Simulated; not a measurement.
**VAu4: which magnetic order is lowest**

Does VAu4 prefer parallel or opposed moments?

Calculated with an electronic-structure code; PBE; plane-wave spin-polarised DFT, collinear, PAW, self-consistent single point; PAW set soft_1.

In doubt: couplings from runs with rigid moments are approximate, which bears on exchange couplings and what follows from them.

### 1. Starting point

It takes space group I4/m (No. 87, tetragonal). The conventional cell has a = 6.491 Å, b = 6.491 Å, c = 4.030 Å, α = 90.00°, β = 90.00°, γ = 90.00°. Nearest to V lie 12 Au at 2.86 to 2.90 Å. Au has 9 Au at 2.83 to 2.98 Å and 3 V at 2.86 to 2.90 Å nearest. Farther neighbours are not listed.

### 2. Run 1 (ferro +)

The first start has every moment pointing the same way.

The input, input.yaml:

```yaml
crystal:
  lattice:
    - [-3.2455251747, 3.2455251747, 2.01502802]
    - [3.2455251747, -3.2455251747, 2.01502802]
    - [3.2455251747, 3.2455251747, -2.01502802]
  atoms:
    - { symbol: V, position: [0.0, 0.0, 0.0], spin: 1.5 }
    - { symbol: Au, position: [0.60341642, 0.20474355, 0.80815997] }
    - { symbol: Au, position: [0.39658358, 0.79525645, 0.19184003] }
    - { symbol: Au, position: [0.20474355, 0.39658358, 0.60132713] }
    - { symbol: Au, position: [0.79525645, 0.60341642, 0.39867287] }
magnetization:
  spin_polarized: true
kpoints:
  mp_grid: { grid: [10, 10, 10] }
hamiltonian:
  xc: pbe
  pseudopotentials: { kind: paw, paw: { folder: soft_1 } }
scf:
  occupations: { method: fermi_dirac, width: 0.05 }
  lower_state_search: "off"
checkpoint:
  write: ground.run
  compress: false
  write_wavefunctions: false
  write_every: 100000
```

The run is started by

```console
dft run input.yaml --threads 4 --pin off --max-ram 8192MiB --backend cpu --events-out ev --progress --plain --runs-dir out
```

Numbers of over 12 decimals in the logs are rounded to 6 here.

Output:

```text
Engine: dft, aarch64-unknown-linux-gnu
Pseudopotentials: kind: paw
Pseudopotential: V, paw, valence charge 13, recommended cutoff 420 eV (normal), soft_1/V.paw
Pseudopotential: Au, paw, valence charge 19, recommended cutoff 420 eV (normal), soft_1/Au.paw
Functional definition: PBE
  parameter kappa = 0.804
  parameter beta = 0.066725
  exchange = pbe_x(kappa = kappa, mu = beta*pi^2/3)
  correlation = pbe_c(beta = beta)
Crystal: 5 atoms, lattice volume = 84.901 Å³
Basis set: ecut = 420 eV, 1671 PW (Γ)
Bands: 55, of which v1, the nominal top of the filled ones, is band 45 counted from 1 (44 counted from 0)
Symmetry: 8 space group operations
Space group: I4/m (ITA 87), of the structure as read, at distance tolerance 4.4e-5 Å
Magnetic group: BNS 87.75 (UNI 735), of the structure as read, at distance tolerance 4.4e-5 Å
k-points: 144 of 1000
Non-local potential: V, projectors of the file, l = 0: 3, l = 1: 2, l = 2: 3, l = 3: 1
Non-local potential: Au, projectors of the file, l = 0: 3, l = 1: 2, l = 2: 2, l = 3: 1
PAW form: soft (Blöchl's): semilocal exchange-correlation on the pseudo side does not see the compensation charge
PAW one-centre angular grid: V, 590 points (default); XC on 64 Gauss nodes
PAW one-centre angular grid: Au, 590 points (default); XC on 64 Gauss nodes
Initial density: superposition of atomic densities (chi_scale 0.1, normalization cell, long waves kept (reshape's long-wave potential 0.00 eV rms))
Starting moments: Σ|m| = 1.5 μB on 1 of 5 sites
Initial wavefunctions: pseudopotential atomic-orbital guess
Functional: x = pbe(κ = 0.804, μ = 0.219515), c = pbe(β = 0.066725)
SCF iter   1: F=—  HF=-55537.518091 eV  |F-HF|=—  |Δ(HF+E_count)|=         —  Δρ=2.68e-1 (↑2.04e-1 ↓2.68e-1)  dr2=3.40e2  dr2_m=9.77e-1  M=0.583 μB ∫|m|=0.622 μB  β_m=0.30  ethr=3.10e-3  ⟨swp⟩=4.6  Hψ=47743  notcnv=0  defer=63
preconditioner: auto → Kerker (q_TF=auto, 2.750 Å⁻¹)  [metal: Δε(μ)=0.006 eV  Ē_g=7.522 eV  σ=0.050 eV  W_gap=0.03  n_scr=36 (ndim 8)  ℏωp=28.2 eV  f_vac=0.000  D(μ)=8.40/eV (n_scr^D=102)]
spin=Collinear: Kerker preconditioning applied to the charge; magnetization (m = ρ↑ − ρ↓) channel mixes plain (no charge-response kernel on spin).
SCF iter   2: F=—  HF=-55524.949100 eV  |F-HF|=—  |Δ(HF+E_count)|=    1.26e1  Δρ=1.36e-1 (↑1.36e-1 ↓7.34e-2)  dr2=4.11e1  dr2_m=8.09e-1  M=0.282 μB ∫|m|=0.297 μB  β_m=0.30  ethr=3.10e-3  ⟨swp⟩=4.0  Hψ=36638  notcnv=0  defer=670
SCF iter   3: F=—  HF=-55518.844505 eV  |F-HF|=—  |Δ(HF+E_count)|=    6.10e0  Δρ=5.83e-2 (↑5.83e-2 ↓4.44e-2)  dr2=8.47e0  dr2_m=5.21e-2  M=0.898 μB ∫|m|=0.907 μB  β_m=0.30  ethr=3.10e-3  ⟨swp⟩=3.2  Hψ=34096  notcnv=0  defer=737
SCF iter   4: F=—  HF=-55522.664733 eV  |F-HF|=—  |Δ(HF+E_count)|=    3.82e0  Δρ=1.68e-1 (↑1.68e-1 ↓1.10e-1)  dr2=1.01e2  dr2_m=7.88e-1  M=2.053 μB ∫|m|=2.083 μB  β_m=1.00  ethr=3.10e-3  ⟨swp⟩=4.0  Hψ=38492  notcnv=0  defer=605
SCF iter   5: F=—  HF=-55517.353680 eV  |F-HF|=—  |Δ(HF+E_count)|=    5.31e0  Δρ=2.69e-2 (↑2.69e-2 ↓1.80e-2)  dr2=1.64e0  dr2_m=5.93e-2  M=1.396 μB ∫|m|=1.478 μB  β_m=0.30  ethr=3.10e-3  ⟨swp⟩=3.0  Hψ=34400  notcnv=0  defer=693
SCF iter   6: F=—  HF=-55517.219132 eV  |F-HF|=—  |Δ(HF+E_count)|=   1.35e-1  Δρ=1.08e-2 (↑5.68e-3 ↓1.08e-2)  dr2=1.22e-1  dr2_m=3.38e-2  M=1.565 μB ∫|m|=1.692 μB  β_m=1.00  ethr=1.84e-3  ⟨swp⟩=2.3  Hψ=29130  notcnv=0  defer=586
SCF iter   7: F=—  HF=-55517.241253 eV  |F-HF|=—  |Δ(HF+E_count)|=   2.21e-2  Δρ=5.51e-3 (↑2.97e-3 ↓5.51e-3)  dr2=2.99e-2  dr2_m=8.76e-3  M=1.651 μB ∫|m|=1.823 μB  β_m=1.00  ethr=1.37e-4  ⟨swp⟩=2.0  Hψ=27425  notcnv=0  defer=605
SCF iter   8: F=—  HF=-55517.257082 eV  |F-HF|=—  |Δ(HF+E_count)|=   1.58e-2  Δρ=4.36e-3 (↑4.36e-3 ↓2.96e-3)  dr2=4.88e-3  dr2_m=9.60e-3  M=1.748 μB ∫|m|=1.946 μB  β_m=1.00  ethr=3.36e-5  ⟨swp⟩=2.0  Hψ=22536  notcnv=0  defer=604
SCF iter   9: F=—  HF=-55517.269881 eV  |F-HF|=—  |Δ(HF+E_count)|=   1.28e-2  Δρ=4.09e-3 (↑4.09e-3 ↓1.12e-3)  dr2=1.44e-2  dr2_m=4.86e-3  M=1.818 μB ∫|m|=2.029 μB  β_m=1.00  ethr=5.48e-6  ⟨swp⟩=2.0  Hψ=27060  notcnv=0  defer=604
SCF iter  10: F=—  HF=-55517.279756 eV  |F-HF|=—  |Δ(HF+E_count)|=   9.87e-3  Δρ=2.49e-3 (↑2.49e-3 ↓4.49e-4)  dr2=6.09e-3  dr2_m=1.47e-3  M=1.852 μB ∫|m|=2.072 μB  β_m=0.30  ethr=5.48e-6  ⟨swp⟩=1.5  Hψ=16867  notcnv=0  defer=604
Mixer restart at iter 10: flushing history
spin-set hold released at iteration 10 (site moments contracting): the magnetisation degrees of freedom join the quasi-Newton model from the next iteration; the mixer history was flushed
SCF iter  11: F=—  HF=-55517.289417 eV  |F-HF|=—  |Δ(HF+E_count)|=   9.66e-3  Δρ=1.32e-3 (↑1.32e-3 ↓1.04e-3)  dr2=1.98e-4  dr2_m=9.45e-4  M=1.855 μB ∫|m|=2.079 μB  β_m=0.61  ethr=5.48e-6  ⟨swp⟩=2.0  Hψ=25685  notcnv=0  defer=604
SCF iter  12: F=—  HF=-55517.303660 eV  |F-HF|=—  |Δ(HF+E_count)|=   1.42e-2  Δρ=5.29e-3 (↑5.29e-3 ↓7.59e-4)  dr2=2.93e-2  dr2_m=6.38e-3  M=1.934 μB ∫|m|=2.165 μB  β_m=0.61  ethr=2.22e-7  ⟨swp⟩=2.5  Hψ=29905  notcnv=0  defer=605
SCF iter  13: F=—  HF=-55517.302491 eV  |F-HF|=—  |Δ(HF+E_count)|=   1.17e-3  Δρ=1.36e-3 (↑1.36e-3 ↓8.36e-4)  dr2=2.89e-4  dr2_m=8.91e-4  M=1.933 μB ∫|m|=2.171 μB  β_m=0.80  ethr=2.22e-7  ⟨swp⟩=2.9  Hψ=29843  notcnv=0  defer=605
SCF iter  14: F=—  HF=-55517.302956 eV  |F-HF|=—  |Δ(HF+E_count)|=   4.65e-4  Δρ=2.03e-4 (↑2.03e-4 ↓1.03e-4)  dr2=9.02e-6  dr2_m=1.37e-5  M=1.944 μB ∫|m|=2.184 μB  β_m=0.90  ethr=2.22e-7  ⟨swp⟩=2.0  Hψ=27452  notcnv=0  defer=605
SCF iter  15: F=—  HF=-55517.302983 eV  |F-HF|=—  |Δ(HF+E_count)|=   2.66e-5  Δρ=9.56e-5 (↑9.56e-5 ↓1.56e-5)  dr2=2.21e-6  dr2_m=1.93e-6  M=1.947 μB ∫|m|=2.189 μB  β_m=0.95  ethr=1.01e-8  ⟨swp⟩=2.0  Hψ=27336  notcnv=0  defer=605
SCF iter  16: F=—  HF=-55517.302990 eV  |F-HF|=—  |Δ(HF+E_count)|=   7.62e-6  Δρ=3.65e-5 (↑3.65e-5 ↓6.15e-6)  dr2=4.32e-7  dr2_m=2.66e-7  M=1.948 μB ∫|m|=2.190 μB  β_m=0.96  ethr=2.49e-9  ⟨swp⟩=2.0  Hψ=27148  notcnv=0  defer=605
iter 17 did not close the SCF: its close was put off for a magnetic moment that had not settled (scf_convergence_deferred on its scf_iter line)
SCF iter  17: F=-55517.302991 eV  HF=-55517.302991 eV  |F-HF|=1.19e-8  |Δ(HF+E_count)|=   3.29e-7  Δρ=8.32e-6 (↑8.32e-6 ↓5.57e-6)  dr2=5.19e-8  dr2_m=2.14e-8  M=1.948 μB ∫|m|=2.190 μB  β_m=0.98  ethr=1.12e-10  ⟨swp⟩=1.0  Hψ=43951  notcnv=0
SCF iter  18: F=-55517.302991 eV  HF=-55517.302991 eV  |F-HF|=6.65e-9  |Δ(HF+E_count)|=   6.94e-8  Δρ=4.98e-6 (↑4.98e-6 ↓1.62e-6)  dr2=6.48e-9  dr2_m=6.54e-9  M=1.948 μB ∫|m|=2.190 μB  ethr=5.84e-11  ⟨swp⟩=1.0  Hψ=43903  notcnv=0
SCF 1 converged in 18 iterations: F = -55517.302991 eV  dr2 = 6.48e-9
  greatest PAW one-centre occupation: 1.000 electrons in one spin orbital (limit 2), on the Au atom at site 4 (counted from 0), in its partial waves of l = 0
SCF converged after 18 iterations
Magnetization: 1.9479 μB (45.4740 up, 43.5260 down)
Absolute magnetization: 2.2025 μB (∫|ρ↑−ρ↓|, with the PAW one-centre terms)
Spin contamination: 0.1144 ħ² per cell (⟨S²⟩ above its minimum at these occupations)
Per-site moments (μB) at R_I (Å): [(1.852536, 1.180069), (-0.00264819, 1.168678), (-0.00264819, 1.168678), (-0.00264819, 1.168678), (-0.00264819, 1.168678)]
Free energy (F): -55517.302991 eV
Harris-Foulkes:  -55517.302991 eV  (|F-HF|=6.65e-9)
Internal energy: -55517.267579 eV  (E = F + TS)
E sigma→0 (E₀):  -55517.285285 eV
Entropy (-TS):   -0.035412 eV (-7.082 meV/atom)
Fermi energy:    19.372405 eV
--- Per-component energies (eV) ---
  E_band       = -1064.318822
  E_kinetic    = 2603.190316
  E_local      = -8109.169696  (includes V_loc(G=0)·N_el)
  E_nonlocal   = 471.142760
  E_hartree    = 3478.145936
  E_xc         = -976.380776
  E_vxc        = -1191.620129  (∫ρ·V_xc dr)
  E_paw        = -40050.137715  (= ΣΔE_a)
  E_vpaw       = -1794.163157  (= ΣTr[D̂ρ^β])
  E_aug_tail   = 0.007744  (compensation charges beyond the density's cutoff)
  E_ewald      = -12934.066148
  E_smearing   = -0.035412  (= −TS)
  E_closure    = 0.000000  (closes the sum)
  Σ components = -55517.302991   (vs F -55517.302991, Δ=0.00e0)
```

It took 33 s on 4 threads of Arm Neoverse V1, shared host; peak memory 1 GiB; 2.2 min of CPU time.

Site moment by atom:

```
atom  site moment (μB)
  V1              1.85
 Au2              0.00
 Au3              0.00
 Au4              0.00
 Au5              0.00
```

The run ends ferromagnetic, with moments up to 1.85 μB.

### 3. Run 2 (antiferro q=(0,0,1/2) +−)

Wavevectors q are in fractions of the reciprocal vectors of the first cell as typed.

Now an order with opposed moments, at the same cutoff and smearing.

This order needs a doubled cell of 10 atoms.

input.yaml, the sections that differ from step 2:

```yaml
crystal:
  lattice:
    - [-3.2455251747, 3.2455251747, 2.01502802]
    - [3.2455251747, -3.2455251747, 2.01502802]
    - [6.4910503494, 6.4910503494, -4.03005604]
  atoms:
    - { symbol: V, position: [0.0, 0.0, 0.0], spin: 1.5 }
    - { symbol: V, position: [0.0, 0.0, 0.5], spin: -1.5 }
    - { symbol: Au, position: [0.60341642, 0.20474355, 0.404079985] }
    - { symbol: Au, position: [0.60341642, 0.20474355, 0.904079985] }
    - { symbol: Au, position: [0.39658358, 0.79525645, 0.095920015] }
    - { symbol: Au, position: [0.39658358, 0.79525645, 0.595920015] }
    - { symbol: Au, position: [0.20474355, 0.39658358, 0.300663565] }
    - { symbol: Au, position: [0.20474355, 0.39658358, 0.800663565] }
    - { symbol: Au, position: [0.79525645, 0.60341642, 0.199336435] }
    - { symbol: Au, position: [0.79525645, 0.60341642, 0.699336435] }
kpoints:
  mp_grid: { grid: [10, 10, 5] }
# magnetization, hamiltonian, scf, checkpoint: as in step 2
```

Output:

```text
[...]
Crystal: 10 atoms, lattice volume = 169.801 Å³
Basis set: ecut = 420 eV, 3339 PW (Γ)
Bands: 109, of which v1, the nominal top of the filled ones, is band 89 counted from 1 (88 counted from 0)
Symmetry: 4 space group operations
[...]
k-points: 141 of 500
[...]
Starting moments: Σ|m| = 3 μB on 2 of 10 sites
Starting magnetic order: antiferromagnet; a translation exchanges its spin sublattices: spin-degenerate at every k-point
[...]
SCF iter   1: F=—  HF=-111075.031482 eV  |F-HF|=—  |Δ(HF+E_count)|=         —  Δρ=2.39e-1 (↑2.39e-1 ↓2.39e-1)  dr2=6.82e2  dr2_m=1.99e0  M=0.000 μB ∫|m|=1.053 μB  β_m=0.30  ethr=3.10e-3  ⟨swp⟩=4.0  Hψ=45123  notcnv=0  defer=159
[...]
SCF iter  17: F=-111034.706518 eV  HF=-111034.706518 eV  |F-HF|=5.73e-9  |Δ(HF+E_count)|=   8.39e-8  Δρ=4.95e-6 (↑4.95e-6 ↓4.95e-6)  dr2=4.29e-8  dr2_m=1.68e-8  M=0.000 μB ∫|m|=5.026 μB  ethr=5.62e-11  ⟨swp⟩=2.0  Hψ=41532  notcnv=0
SCF 1 converged in 17 iterations: F = -111034.706518 eV  dr2 = 4.29e-8
[...]
SCF converged after 17 iterations
Magnetization: 0.0000 μB (89.0000 up, 89.0000 down)
Absolute magnetization: 5.0554 μB (∫|ρ↑−ρ↓|, with the PAW one-centre terms)
[...]
Per-site moments (μB) at R_I (Å): [(2.092165, 1.180069), (-2.092165, 1.180069), (-0.020780, 1.168678), (0.020780, 1.168678), (0.020780, 1.168678), (-0.020780, 1.168678), (-0.000614436, 1.168678), (0.000614436, 1.168678), (0.000614436, 1.168678), (-0.000614436, 1.168678)]
Free energy (F): -111034.706518 eV
[...]
Internal energy: -111034.633708 eV  (E = F + TS)
E sigma→0 (E₀):  -111034.670113 eV
Entropy (-TS):   -0.072811 eV (-7.281 meV/atom)
Fermi energy:    19.412948 eV
[...]
```

It took 64 s on 4 threads; peak memory 2.7 GiB; 4.2 min of CPU time.

Site moment by atom:

```
atom  site moment (μB)
  V1              2.09
  V2             -2.09
 Au3             -0.02
 Au4              0.02
 Au5              0.02
 Au6             -0.02
 Au7              0.00
 Au8              0.00
 Au9              0.00
Au10              0.00
```

The run ends antiferromagnetic, with moments up to 2.09 μB, 10.1 meV an atom below the first run in free energy.

### 4. Start 3: antiferro q=(0,1/2,0) +−

The density is converged from the given moments; the state reached depends on that start.

The cell is doubled to 10 atoms to hold this order.

This run holds the same structure in another cell (b 5.013 → 10.025 Å, c 10.025 → 5.013 Å).

input.yaml, the sections that differ from step 3:

```yaml
crystal:
  lattice:
    - [-3.2455251747, 3.2455251747, 2.01502802]
    - [6.4910503494, -6.4910503494, 4.03005604]
    - [3.2455251747, 3.2455251747, -2.01502802]
  atoms:
    - { symbol: V, position: [0.0, 0.0, 0.0], spin: 1.5 }
    - { symbol: V, position: [0.0, 0.5, 0.0], spin: -1.5 }
    - { symbol: Au, position: [0.60341642, 0.102371775, 0.80815997] }
    - { symbol: Au, position: [0.60341642, 0.602371775, 0.80815997] }
    - { symbol: Au, position: [0.39658358, 0.397628225, 0.19184003] }
    - { symbol: Au, position: [0.39658358, 0.897628225, 0.19184003] }
    - { symbol: Au, position: [0.20474355, 0.19829179, 0.60132713] }
    - { symbol: Au, position: [0.20474355, 0.69829179, 0.60132713] }
    - { symbol: Au, position: [0.79525645, 0.30170821, 0.39867287] }
    - { symbol: Au, position: [0.79525645, 0.80170821, 0.39867287] }
kpoints:
  mp_grid: { grid: [10, 5, 10] }
# magnetization, hamiltonian, scf, checkpoint: as in step 3
```

Output:

```text
[...]
Crystal: 10 atoms, lattice volume = 169.801 Å³
Basis set: ecut = 420 eV, 3331 PW (Γ)
Bands: 109, of which v1, the nominal top of the filled ones, is band 89 counted from 1 (88 counted from 0)
Symmetry: 2 space group operations
[...]
k-points: 252 of 500
[...]
Starting moments: Σ|m| = 3 μB on 2 of 10 sites
[...]
Free energy (F): -111034.665703 eV
[...]
Internal energy: -111034.586724 eV  (E = F + TS)
E sigma→0 (E₀):  -111034.626214 eV
Entropy (-TS):   -0.078979 eV (-7.898 meV/atom)
Fermi energy:    19.427581 eV
[...]
[key lines of the parts left out:]
SCF converged after 20 iterations
Magnetization: 0.0000 μB (89.0000 up, 89.0000 down)
```

Elapsed: 2.4 min, on 4 threads; peak memory 4.4 GiB; 9.6 min of CPU time.

Site moment by atom:

```
atom  site moment (μB)
  V1              2.10
  V2             -2.10
 Au3              0.01
 Au4             -0.01
 Au5             -0.01
 Au6              0.01
 Au7             -0.01
 Au8              0.01
 Au9              0.01
Au10             -0.01
```

The run ends antiferromagnetic, with moments up to 2.10 μB, 5.97 meV an atom below the first run in free energy.

### 5. Start 4: antiferro q=(1/2,1/2,1/2) +−

A self-consistent run from these starting moments shows which magnetic state they lead to.

The cell is doubled to 10 atoms to hold this order.

This run holds the same structure in another cell (a 5.013 → 10.025 Å, b 10.025 → 4.030 Å, c 5.013 → 6.491 Å, α 99.3 → 90.0°, β 99.3 → 49.6°, γ 132.6 → 66.3°).

input.yaml, the sections that differ from step 4:

```yaml
crystal:
  lattice:
    - [-6.4910503494, 6.4910503494, 4.03005604]
    - [0.0, 0.0, 4.03005604]
    - [0.0, 6.4910503494, 0.0]
  atoms:
    - { symbol: V, position: [0.0, 0.0, 0.0], spin: 1.5 }
    - { symbol: V, position: [0.5, 0.0, 0.0], spin: -1.5 }
    - { symbol: Au, position: [0.79525645, 0.20474355, 0.80815997] }
    - { symbol: Au, position: [0.29525645, 0.20474355, 0.80815997] }
    - { symbol: Au, position: [0.70474355, 0.79525645, 0.19184003] }
    - { symbol: Au, position: [0.20474355, 0.79525645, 0.19184003] }
    - { symbol: Au, position: [0.60341642, 0.39658358, 0.60132713] }
    - { symbol: Au, position: [0.10341642, 0.39658358, 0.60132713] }
    - { symbol: Au, position: [0.89658358, 0.60341642, 0.39867287] }
    - { symbol: Au, position: [0.39658358, 0.60341642, 0.39867287] }
kpoints:
  mp_grid: { grid: [5, 10, 10] }
# magnetization, hamiltonian, scf, checkpoint: as in step 4
```

Output:

```text
[...]
Crystal: 10 atoms, lattice volume = 169.801 Å³
Basis set: ecut = 420 eV, 3313 PW (Γ)
Bands: 109, of which v1, the nominal top of the filled ones, is band 89 counted from 1 (88 counted from 0)
[... 1 set-up line as in the run before ...]
[...]
k-points: 81 of 500
[...]
Starting moments: Σ|m| = 3 μB on 2 of 10 sites
[...]
Per-site moments (μB) at R_I (Å): [(2.145928, 1.180069), (-2.145928, 1.180069), (-0.020468, 1.168678), (0.020468, 1.168678), (0.020468, 1.168678), (-0.020468, 1.168678), (-0.020468, 1.168678), (0.020468, 1.168678), (0.020468, 1.168678), (-0.020468, 1.168678)]
Free energy (F): -111034.768838 eV
[...]
Internal energy: -111034.693782 eV  (E = F + TS)
E sigma→0 (E₀):  -111034.731310 eV
Entropy (-TS):   -0.075056 eV (-7.506 meV/atom)
Fermi energy:    19.410193 eV
[...]
[key lines of the parts left out:]
SCF converged after 16 iterations
Magnetization: 0.0000 μB (89.0000 up, 89.0000 down)
```

Wall time 42 s (4 threads); peak memory 1.9 GiB; 2.8 min of CPU time.

The run ends antiferromagnetic, with moments up to 2.15 μB, 16.3 meV an atom below the first run in free energy.

### 6. Energies of the orders

Lowest of the starts tried; no proof of the ground state. Ranking, by row:

```
                 typed order        final state  order kept  energy over the lowest (meV an atom)  energy (meV a magnetic atom)  largest moment (μB)  net moment (μB a cell)  atoms
antiferro q=(1/2,1/2,1/2) +-  antiferromagnetic         yes                                     0                             0                2.146                       0     10
    antiferro q=(0,0,1/2) +-  antiferromagnetic         yes                                 6.232                         31.16                2.092                       0     10
    antiferro q=(0,1/2,0) +-  antiferromagnetic         yes                                 10.31                         51.57                2.098                       0     10
                     ferro +      ferromagnetic         yes                                 16.29                         81.43                1.853                   1.948      5
```

### 7. Against a Heisenberg model

Couplings from a run on the lowest state (rigid moments), the nearest shells, then any above a tenth of the largest J:

```
pair  distance (Å)  mean J (meV)  range within the shell (meV)
 V–V          4.03          5.02                             0
 V–V          5.01         -2.71                             0
 V–V          6.49         0.882                             0
 V–V          7.59        -0.679                             0
 V–V          7.64        -0.358                             0
 V–V          8.06         -1.94                             0
 V–V          9.18        -0.303                             0
 V–V         10.03         0.357                             0
 V–V         10.35        -0.518                             0
```

With E = −Σ J e·e over ordered pairs, summed pair by pair out to 11.07 Å, the orders cost (meV a magnetic atom):

```
                 typed order  self-consistent  from the couplings
antiferro q=(1/2,1/2,1/2) +-              0.0                 0.0
    antiferro q=(0,0,1/2) +-             31.2                23.8
    antiferro q=(0,1/2,0) +-             51.6                44.9
                     ferro +             81.4                61.5
```

### 8. Outcome

```yaml
lowest_state_found: antiferromagnetic (typed antiferro q=(1/2,1/2,1/2) +−)
largest_site_moment_in_that_state: 2.15 μB
net_moment_a_cell_in_that_state: 0 μB
next_state: antiferromagnetic, 31.2 meV a magnetic atom higher
```

**Reading.** Of the runs that finished, the antiferromagnetic state from the start «antiferro q=(1/2,1/2,1/2) +−» lies lowest, with moments up to 2.15 μB, 31 meV a magnetic atom below the next, another antiferromagnetic state. The couplings rank the orders as the self-consistent runs do; the largest miss is 20.0 meV, on an order at 81.4 meV.

**Limits.** Only free energies at a smearing of 0.05 eV are compared; with states at the Fermi level the differences shift at zero width. Only 4 distinct end states were reached, which is no proof of the ground state: further patterns and wavevectors are not in the ranking. The cell is a computed entry of a database, at its computed volume; whether it is the phase that this substance takes at low temperature was not checked, so the results belong to this structure alone. The program's own search for lower states was off in the run that this rests on.

[Logs and program files are shortened in this print: banners, set-up blocks, solver, clock and traceback lines can be left out without a mark of their own.]

[Logs are printed without paths, hosts, clocks, repeated set-up lines and the standing remarks that a program may print on its own settings, such as how far it seeks lower states.]

[Hosts, paths, dates, database ids (printed as entryN), source tags and the programs' standing remarks are cut or masked in the printed files.]

[Where a cell is said to come from a database of computed structures, the database is the Materials Project.]
